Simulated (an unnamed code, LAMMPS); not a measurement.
# Amorphous 63SiO2-37Rb2O (mol %) (105 atoms): a short ab initio trajectory

How do the atoms of amorphous 63SiO2-37Rb2O (mol %) (105 atoms) move, and what local order do they keep?

Program: the unnamed code. Level of theory: Kohn-Sham DFT, LDA, PAW (set soft_2), plane waves. Results are calculated unless marked as measured.

### 1. Set-up

The cell holds 105 atoms: 22 Si, 26 Rb and 57 O. Its edges and angles: a = 12.147 Å, b = 12.147 Å, c = 12.147 Å, α = 90.0°, β = 90.0°, γ = 90.0°. 105 atoms (22 Si, 26 K, 57 O) placed at random at 2.46 g/cm³, melted at 5000 K for 10 ps at fixed volume with the Morse and Coulomb pair potential with partial charges (Pedone, Malavasi, Menziani, Cormack and Segre, J. Phys. Chem. B 110, 11780 (2006)). Quenched from 5000 K to 300 K at 30 K/ps and fixed volume, held 10 ps at zero pressure, then minimised at fixed cell. Then K was replaced by Rb and the cell scaled by 1.013 (the potential has no terms for the new elements, so the cell is a start for a DFT relaxation).

Limits known from the start: The quench rate of 30 K/ps is orders of magnitude faster than experiment, which tends to freeze in extra defects. The starting topology of bonds comes from the classical model. The Brillouin zone is sampled at Γ only, in a cell whose shortest periodic width is 12 Å.

### 2. Making the structure

A classical potential supplies the starting structure, since it reaches far longer times than DFT.

This step: classical MD, Morse and Coulomb pair potential with partial charges (Pedone, Malavasi, Menziani, Cormack and Segre, J. Phys. Chem. B 110, 11780 (2006)) (LAMMPS 22 Jul 2025 - Update 4).

Input file in.lmp:

```
# melt-quench of Si22K26O57
units metal
atom_style charge
boundary p p p
region box block 0 11.9820 0 11.9820 0 11.9820
create_box 3 box
mass 1 28.0850   # Si
mass 2 39.0983   # K
mass 3 15.9990   # O
create_atoms 1 random 22 636212 NULL overlap 1.5 maxtry 2000
create_atoms 2 random 26 636219 NULL overlap 1.5 maxtry 2000
create_atoms 3 random 57 636226 NULL overlap 1.5 maxtry 2000
pair_style hybrid/overlay pedone 5.5 coul/long 8.0
pair_coeff * * coul/long
pair_coeff 1 3 pedone 0.340554 2.006700 2.100000 1   # Si-O
pair_coeff 2 3 pedone 0.011612 2.062605 3.305308 5   # K-O
pair_coeff 3 3 pedone 0.042395 1.379316 3.618701 22   # O-O
set type 1 charge 2.4
set type 2 charge 0.6
set type 3 charge -1.2
kspace_style pppm 1.0e-4
neigh_modify delay 0 every 1 check yes
thermo_style custom step time temp pe press density
thermo_modify norm yes
timestep 0.002
thermo 100
min_style cg
minimize 1e-4 1e-4 200 2000
reset_timestep 0
velocity all create 5000 636213 mom yes dist gaussian
fix lim all nve/limit 0.05
fix lan all langevin 5000 5000 0.2 636214 zero yes
thermo 500
run 1000 post no
# [... 10 lines left out ...]
thermo 1666
fix md all npt temp 300 300 0.2 iso 0 0 2
run 5000 post no
unfix md
thermo 100
min_style cg
minimize 0 1e-3 2000 20000
write_dump all custom glass.dump id type xs ys zs modify sort id
```

Launch:

```bash
> lmp -in in.lmp -log none -nocite
```

The program printed:

```text
LAMMPS (22 Jul 2025 - Update 4)
Created orthogonal box = (0 0 0) to (11.982 11.982 11.982)
Created 22 atoms
Created 26 atoms
Created 57 atoms
PPPM initialization ...
  G vector (1/distance) = 0.37346094
  grid = 12 12 12
  estimated relative force accuracy = 6.7794178e-05
   Step          Time           Temp          PotEng         Press         Density
         0   0              0             -2.5201131      500881.99      2.4580031
        93   0.186          0             -12.259667      1172.7988      2.4580031
Minimization stats:
  Stopping criterion = energy tolerance
[... 37 lines left out ...]
     88298   176.596        306.20897     -12.37429       766.98949      2.4886998
     89333   178.666        331.5856      -12.372052     -7514.0606      2.4524803
   Step          Time           Temp          PotEng         Press         Density
     89333   178.666        331.5856      -12.372052     -7514.0063      2.4524803
     89354   178.708        331.5856      -12.410797     -3868.066       2.4524803
Minimization stats:
  Stopping criterion = linesearch alpha is zero
  Energy initial, next-to-last, final =
     -12.3720522715591  -12.4107971227747  -12.4107971227747
  Force two-norm initial, final = 12.377305 0.53122079
  Iterations, force evaluations = 21 75
```

### 3. Single point at the start

A single point comes first, to see the forces before anything moves.

Input file input.yaml:

```yaml
crystal:
  lattice:
    - [12.14687, 0.0, 0.0]
    - [0.0, 12.14687, 0.0]
    - [0.0, 0.0, 12.14687]
  atoms:
    - { symbol: Si, position: [0.27795, 0.40779, 0.20853] }
    - { symbol: Si, position: [0.13676, 0.67068, 0.83889] }
    - { symbol: Si, position: [0.72887, 0.09216, 0.7175] }
    - { symbol: Si, position: [0.83023, 0.00043, 0.92926] }
    - { symbol: Si, position: [0.22062, 0.04092, 0.72935] }
    - { symbol: Si, position: [0.70874, 0.66857, 0.65833] }
    - { symbol: Si, position: [0.38961, 0.06202, 0.22501] }
    - { symbol: Si, position: [0.4534, 0.27575, 0.07325] }
    - { symbol: Si, position: [0.31498, 0.55959, 0.43104] }
    - { symbol: Si, position: [0.64914, 0.90141, 0.55081] }
    - { symbol: Si, position: [0.15917, 0.60598, 0.09733] }
    - { symbol: Si, position: [0.69912, 0.31346, 0.15384] }
    - { symbol: Si, position: [0.96994, 0.5762, 0.28362] }
    - { symbol: Si, position: [0.17276, 0.98165, 0.09736] }
    - { symbol: Si, position: [0.91198, 0.80292, 0.76341] }
    - { symbol: Si, position: [0.06087, 0.13912, 0.92562] }
    - { symbol: Si, position: [0.07588, 0.62913, 0.5123] }
    - { symbol: Si, position: [0.97224, 0.34291, 0.4128] }
    - { symbol: Si, position: [0.87209, 0.48384, 0.60376] }
    - { symbol: Si, position: [0.30984, 0.86434, 0.89735] }
    - { symbol: Si, position: [0.73659, 0.58433, 0.16253] }
    - { symbol: Si, position: [0.0685, 0.87983, 0.57858] }
    - { symbol: Rb, position: [0.22135, 0.40046, 0.64013] }
    - { symbol: Rb, position: [0.47226, 0.12762, 0.54049] }
    - { symbol: Rb, position: [0.65721, 0.77066, 0.92172] }
    - { symbol: Rb, position: [0.72635, 0.22501, 0.4741] }
    - { symbol: Rb, position: [0.55998, 0.98937, 0.01373] }
    - { symbol: Rb, position: [0.93282, 0.77801, 0.05519] }
    - { symbol: Rb, position: [0.92157, 0.50316, 0.92147] }
    - { symbol: Rb, position: [0.45415, 0.14613, 0.80224] }
    - { symbol: Rb, position: [0.49142, 0.58537, 0.91962] }
    - { symbol: Rb, position: [0.88034, 0.842, 0.33446] }
    - { symbol: Rb, position: [0.13949, 0.12692, 0.35713] }
    - { symbol: Rb, position: [0.67659, 0.04699, 0.24273] }
    - { symbol: Rb, position: [0.29102, 0.27697, 0.45714] }
    - { symbol: Rb, position: [0.54644, 0.46066, 0.32882] }
    - { symbol: Rb, position: [0.18067, 0.80734, 0.31038] }
    - { symbol: Rb, position: [0.54394, 0.78846, 0.35137] }
    - { symbol: Rb, position: [0.57051, 0.41326, 0.65936] }
    - { symbol: Rb, position: [0.92134, 0.08948, 0.18116] }
    - { symbol: Rb, position: [0.4437, 0.75459, 0.15142] }
    - { symbol: Rb, position: [0.22101, 0.39581, 0.90061] }
    - { symbol: Rb, position: [0.81671, 0.2843, 0.87704] }
    - { symbol: Rb, position: [0.89058, 0.06378, 0.48451] }
    - { symbol: Rb, position: [0.01182, 0.31048, 0.13863] }
    - { symbol: Rb, position: [0.41616, 0.72304, 0.63762] }
    - { symbol: Rb, position: [0.32429, 0.92395, 0.46172] }
    - { symbol: Rb, position: [0.01741, 0.26291, 0.69136] }
    - { symbol: O, position: [0.12617, 0.09614, 0.03622] }
    - { symbol: O, position: [0.51904, 0.9122, 0.5488] }
    - { symbol: O, position: [0.24004, 0.69684, 0.13391] }
    - { symbol: O, position: [0.39328, 0.4871, 0.50871] }
    - { symbol: O, position: [0.81272, 0.71897, 0.73293] }
    - { symbol: O, position: [0.72231, 0.44847, 0.16082] }
    - { symbol: O, position: [0.18772, 0.56518, 0.48359] }
    - { symbol: O, position: [0.26471, 0.01427, 0.18982] }
    - { symbol: O, position: [0.8005, 0.25386, 0.09819] }
    - { symbol: O, position: [0.77385, 0.62559, 0.04339] }
    - { symbol: O, position: [0.20445, 0.30854, 0.2426] }
    - { symbol: O, position: [0.63583, 0.18054, 0.6875] }
    - { symbol: O, position: [0.23677, 0.9159, 0.99842] }
    - { symbol: O, position: [0.3032, 0.49136, 0.31253] }
    - { symbol: O, position: [0.01519, 0.65099, 0.3871] }
    - { symbol: O, position: [0.58669, 0.29595, 0.07409] }
    - { symbol: O, position: [0.98054, 0.44901, 0.32435] }
    - { symbol: O, position: [0.12053, 0.62339, 0.96834] }
    - { symbol: O, position: [0.87435, 0.43253, 0.72134] }
    - { symbol: O, position: [0.84501, 0.60781, 0.24886] }
    - { symbol: O, position: [0.05638, 0.93224, 0.46048] }
    - { symbol: O, position: [0.42978, 0.8272, 0.92961] }
    - { symbol: O, position: [0.02024, 0.73585, 0.81066] }
    - { symbol: O, position: [0.27799, 0.13523, 0.66112] }
    - { symbol: O, position: [0.07835, 0.32437, 0.48673] }
    - { symbol: O, position: [0.8463, 0.13343, 0.6816] }
    - { symbol: O, position: [0.35268, 0.68406, 0.41608] }
    - { symbol: O, position: [0.67845, 0.76956, 0.57462] }
    - { symbol: O, position: [0.62762, 0.63935, 0.20669] }
    - { symbol: O, position: [0.04812, 0.59923, 0.17672] }
    [... 21 atom lines left out ...]
    - { symbol: O, position: [0.60739, 0.6353, 0.73251] }
    - { symbol: O, position: [0.70918, 0.94335, 0.44136] }
    - { symbol: O, position: [0.69761, 0.97552, 0.65483] }
    - { symbol: O, position: [0.76108, 0.56235, 0.5927] }
    - { symbol: O, position: [0.86779, 0.88821, 0.857] }
    - { symbol: O, position: [0.73497, 0.06166, 0.85267] }
kpoints:
  mp_grid: { grid: [1, 1, 1] }
hamiltonian:
  xc: lda
scf:
  occupations: { method: fermi_dirac, width: 0.05 }
output:
  forces: true
```

Launch:

```bash
> dft run input.yaml --threads 4 --pin off --max-ram 8192MiB --backend cpu --events-out ev --progress --plain --runs-dir out
```

The program printed:

```text
Engine: dft, aarch64-unknown-linux-gnu
Pseudopotentials: kind: paw
Pseudopotential: Si, paw, valence charge 4, recommended cutoff 420 eV (normal), Si.paw
Pseudopotential: Rb, paw, valence charge 9, recommended cutoff 420 eV (normal), Rb.paw
Pseudopotential: O, paw, valence charge 6, recommended cutoff 420 eV (normal), O.paw
[... 3 lines on functional and potentials left out ...]
Crystal: 105 atoms, lattice volume = 1792.228 Å³
Basis set: ecut = 420 eV, 35033 PW (Γ)
Bands: 437, of which v1, the nominal top of the filled ones, is band 332 counted from 1 (331 counted from 0)
Symmetry: 1 space group operations
Space group: P1 (ITA 1), of the structure as read, at distance tolerance 1.2e-4 Å
k-points: 1
[... 10 lines on functional and potentials left out ...]
Initial density: superposition of atomic densities (neutral atoms: chi_scale 0, normalization atom), corrected by the library's trained network
Initial wavefunctions: pseudopotential atomic-orbital guess
Functional: x = slater, c = lda
SCF iter   1: F=—  HF=-127590.328395 eV  |F-HF|=—  |Δ(HF+E_count)|=         —  Δρ=1.24e-2  dr2=2.58e0  ethr=1.77e-3  ⟨swp⟩=6.0  Hψ=1993  notcnv=0  defer=92
preconditioner: auto → Resta (q_TF=auto, 2.312 Å⁻¹)  ε∞=3.3  [insulator: Δε(μ)=2.256 eV  Ē_g=14.190 eV  σ=0.050 eV  W_gap=1.00  n_scr=364 (ndim 8)  ℏωp=21.7 eV  f_vac=0.116  D(μ)=0.00/eV (n_scr^D=0)  ε∞_Penn≈3.3]
SCF iter   2: F=—  HF=-127589.676361 eV  |F-HF|=—  |Δ(HF+E_count)|=   6.52e-1  Δρ=4.26e-3  dr2=1.47e-1  ethr=3.89e-4  ⟨swp⟩=2.0  Hψ=785  notcnv=0  defer=98
SCF iter   3: F=—  HF=-127589.640565 eV  |F-HF|=—  |Δ(HF+E_count)|=   3.58e-2  Δρ=1.70e-3  dr2=3.73e-2  ethr=2.21e-5  ⟨swp⟩=2.0  Hψ=614  notcnv=0  defer=46
automatic band count: iteration 3 solves 385 bands in place of 437: the levels show a gap, and the empty bands left out lie too high to hold charge; the band table lists the bands solved (type scf.n_extra_bands for more)
SCF iter   4: F=—  HF=-127589.633783 eV  |F-HF|=—  |Δ(HF+E_count)|=   6.78e-3  Δρ=9.36e-4  dr2=1.32e-2  ethr=5.61e-6  ⟨swp⟩=2.0  Hψ=485  notcnv=0  defer=46
SCF iter   5: F=—  HF=-127589.630682 eV  |F-HF|=—  |Δ(HF+E_count)|=   3.10e-3  Δρ=1.48e-4  dr2=5.97e-4  ethr=1.98e-6  ⟨swp⟩=2.0  Hψ=643  notcnv=0  defer=46
SCF iter   6: F=—  HF=-127589.630778 eV  |F-HF|=—  |Δ(HF+E_count)|=   9.63e-5  Δρ=8.86e-5  dr2=1.25e-4  ethr=9.00e-8  ⟨swp⟩=2.0  Hψ=645  notcnv=0  defer=46
SCF iter   7: F=—  HF=-127589.630724 eV  |F-HF|=—  |Δ(HF+E_count)|=   5.42e-5  Δρ=2.51e-5  dr2=1.19e-5  ethr=1.88e-8  ⟨swp⟩=2.0  Hψ=645  notcnv=0  defer=46
SCF iter   8: F=—  HF=-127589.634853 eV  |F-HF|=—  |Δ(HF+E_count)|=   4.13e-3  Δρ=8.45e-6  dr2=1.53e-6  ethr=1.80e-9  ⟨swp⟩=2.0  Hψ=659  notcnv=0  defer=46
SCF iter   9: F=—  HF=-127589.634854 eV  |F-HF|=—  |Δ(HF+E_count)|=   2.25e-7  Δρ=4.95e-6  dr2=4.01e-7  ethr=2.30e-10  ⟨swp⟩=2.0  Hψ=645  notcnv=0  defer=46
SCF iter  10: F=-127589.634854 eV  HF=-127589.634854 eV  |F-HF|=7.48e-9  |Δ(HF+E_count)|=   1.33e-8  Δρ=1.18e-6  dr2=3.87e-8  ethr=1.51e-11  ⟨swp⟩=2.0  Hψ=1365  notcnv=0
SCF 1 converged in 10 iterations: F = -127589.634854 eV  dr2 = 3.87e-8
  greatest PAW one-centre occupation: 0.974 electrons in one spin orbital (limit 2), on the Rb atom at site 43 (counted from 0), in its partial waves of l = 0
SCF converged after 10 iterations
Free energy (F): -127589.634854 eV
Harris-Foulkes:  -127589.634854 eV  (|F-HF|=7.48e-9)
Internal energy: -127589.634854 eV  (E = F + TS)
E sigma→0 (E₀):  -127589.634854 eV
Fermi energy:    5.869606 eV
--- Per-component energies (eV) ---
  E_band       = -3042.666387
  E_kinetic    = 16121.258752
  E_local      = -43044.521241  (includes V_loc(G=0)·N_el)
  E_nonlocal   = 8019.516487
  E_hartree    = 14545.502049
  E_xc         = -8758.687834
  E_vxc        = -9983.793363  (∫ρ·V_xc dr)
  E_paw        = -84737.981569  (= ΣΔE_a)
  E_vpaw       = -3246.279268  (= ΣTr[D̂ρ^β])
  E_aug_tail   = 0.147161  (compensation charges beyond the density's cutoff)
  E_ewald      = -29749.301199
  E_core_change = 14.432540  (= ΣΔE_core)
  E_smearing   = -0.000000  (= −TS)
  E_closure    = -0.000000  (closes the sum)
  Σ components = -127589.634854   (vs F -127589.634854, Δ=0.00e0)
--- Forces (eV/Å), atoms counted from 1 ---
  atom   1  Si    -0.16654231     0.18430812     0.03436868
  atom   2  Si     0.54342419     0.93090239     0.71782227
  atom   3  Si     0.27133036    -0.58406756    -0.81430219
  atom   4  Si     0.44165922    -0.05068633    -1.79490264
  atom   5  Si    -1.02713154    -0.84101591     1.34550918
  atom   6  Si     1.12089168     0.85422363    -0.07253524
  atom   7  Si     0.07918632     0.80320579    -0.99331461
  atom   8  Si    -0.13915298    -0.09140074     1.00684108
  atom   9  Si    -0.11628979     0.32647159    -0.69674534
  atom  10  Si     0.56047847     0.86297211     1.20214269
  atom  11  Si     0.85615627    -0.12835149     0.62578011
  atom  12  Si    -0.53639608     0.30462286     0.52620158
  atom  13  Si     0.25714587    -1.41668377     0.61554961
  atom  14  Si     0.09274659     0.02660832    -1.62429913
[...]
atom 104  O     -0.09179908    -0.33810800     0.08858502
  atom 105  O     -0.18963633    -0.25426126     0.51588690
  max |Σ_I F_I| component: 2.59e-5 eV/Å
```

Wall time 18 s (4 threads of Arm Neoverse V2, shared host); peak memory 2.2 GiB; 69 s of CPU time.

Read from the output:

```yaml
free_energy: -127589.6349 eV
free_energy_per_atom: -1215.1394 eV/atom
scf_cycles: 10
r_m_s_force_component: 0.5345 eV/Å
longest_force: 1.968 eV/Å
fermi_energy: 5.87 eV
```

The r.m.s. force component of 0.53 eV/Å sets the starting point.

Neighbours are counted within 3.48 Å (O-Rb), 2.08 Å (O-Si).

Length of the force by element and coordination:

```
element  coordination  atoms  mean length of the force (eV/Å)  spread  least   most
      O           all     57                            0.597   0.218  0.105  0.997
      O             2      3                            0.411  0.0911  0.310  0.531
      O             3     17                            0.479   0.227  0.105  0.907
      O             4     18                            0.597   0.178  0.314  0.975
      O             5     12                            0.767  0.0845  0.652  0.938
      O             6      7                            0.675   0.244  0.303  0.997
     Rb           all     26                            0.847   0.396  0.113   1.84
     Rb             2      1                            0.604       0  0.604  0.604
     Rb             4      4                            0.932   0.546  0.425   1.84
     Rb             5      7                            0.769   0.245  0.599   1.35
     Rb             6     10                            0.888   0.444  0.113   1.54
     Rb             7      2                            0.956  0.0259  0.930  0.981
     Rb             8      2                            0.763   0.386  0.378   1.15
     Si           all     22                             1.35   0.418  0.251   1.97
```

(Part 1 of 3 ends here.)

[Logs are printed without paths, hosts, clocks, repeated set-up lines and the standing remarks that a program may print on its own settings, such as how far it seeks lower states.]

[Hosts, paths, dates, database ids (printed as entryN), source tags and the programs' standing remarks are cut or masked in the printed files.]
